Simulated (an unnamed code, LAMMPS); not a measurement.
# Settings and their price: Na+ triflate in dimethyl sulfoxide and tetrahydrofuran at 300 K (123 atoms)

Density of this cell: 1.18 g/cm³. The cell holds 123 atoms: 30 C, 15 O, 64 H, 6 S, 6 F and 2 Na. Its edges and angles: a = 11.276 Å, b = 11.276 Å, c = 11.276 Å, α = 90.0°, β = 90.0°, γ = 90.0°. 4 dimethyl sulfoxide, 5 tetrahydrofuran, 2 Na+, 2 triflate placed at random, at 1.18 g/cm³; overlaps pushed apart, then 10 ps at 550 K with Joung-Cheatham ions (J. Phys. Chem. B 112, 9020 (2008)); MMFF94 bonds, angles, torsions, charges and radii (Halgren, J. Comput. Chem. 17, 490 (1996)) in harmonic and 12-6 forms; charges of ions scaled by 0.8. Snapshot after 30 ps at 300 K and fixed volume.

Geometry: as built.

Reference run: Kohn-Sham DFT, PBE+D4, PAW (set soft_2), plane waves (unnamed code), cutoff 420 eV, Γ point, fixed occupations.

```
r.m.s. force component                           : 0.8882 eV/Å
pressure                                         : 2.782 GPa
gap (highest filled to lowest empty level) : 4.22 eV
SCF cycles                                       : 10
time                                             : 12 s on 8 threads of AMD EPYC 7B13 (Zen 3), shared host
```

Variants, in no order:
A. functional HSE06+D4
B. functional r2SCAN+D4 (500 eV)
C. charge +1 (smearing 0.025 eV, spin polarised)
D. k-mesh 2×2×2
E. cutoff 600 eV

Q: Order the variants from the smallest to the largest r.m.s. change of the forces.

D, E, C, B, A.

| variant | Δ force, r.m.s. (meV/Å) | share of r.m.s. force (%) |
| --- | --- | --- |
| D. k-mesh 2×2×2 | 2.33 | 0.262 |
| E. cutoff 600 eV | 4.94 | 0.556 |
| C. charge +1 (smearing 0.025 eV, spin polarised) | 60.3 | 6.79 |
| B. functional r2SCAN+D4 (500 eV) | 188 | 21.2 |
| A. functional HSE06+D4 | 298 | 33.6 |

[Logs are printed without paths, hosts, clocks, repeated set-up lines and the standing remarks that a program may print on its own settings, such as how far it seeks lower states.]

[Hosts, paths, dates, database ids (printed as entryN), source tags and the programs' standing remarks are cut or masked in the printed files.]

[The MMFF94 radii named for the starting cell were scaled by 0.96; in molecules described by MMFF94, hydrogen bound to N, O or S took a small fixed 12-6 site in their place.]
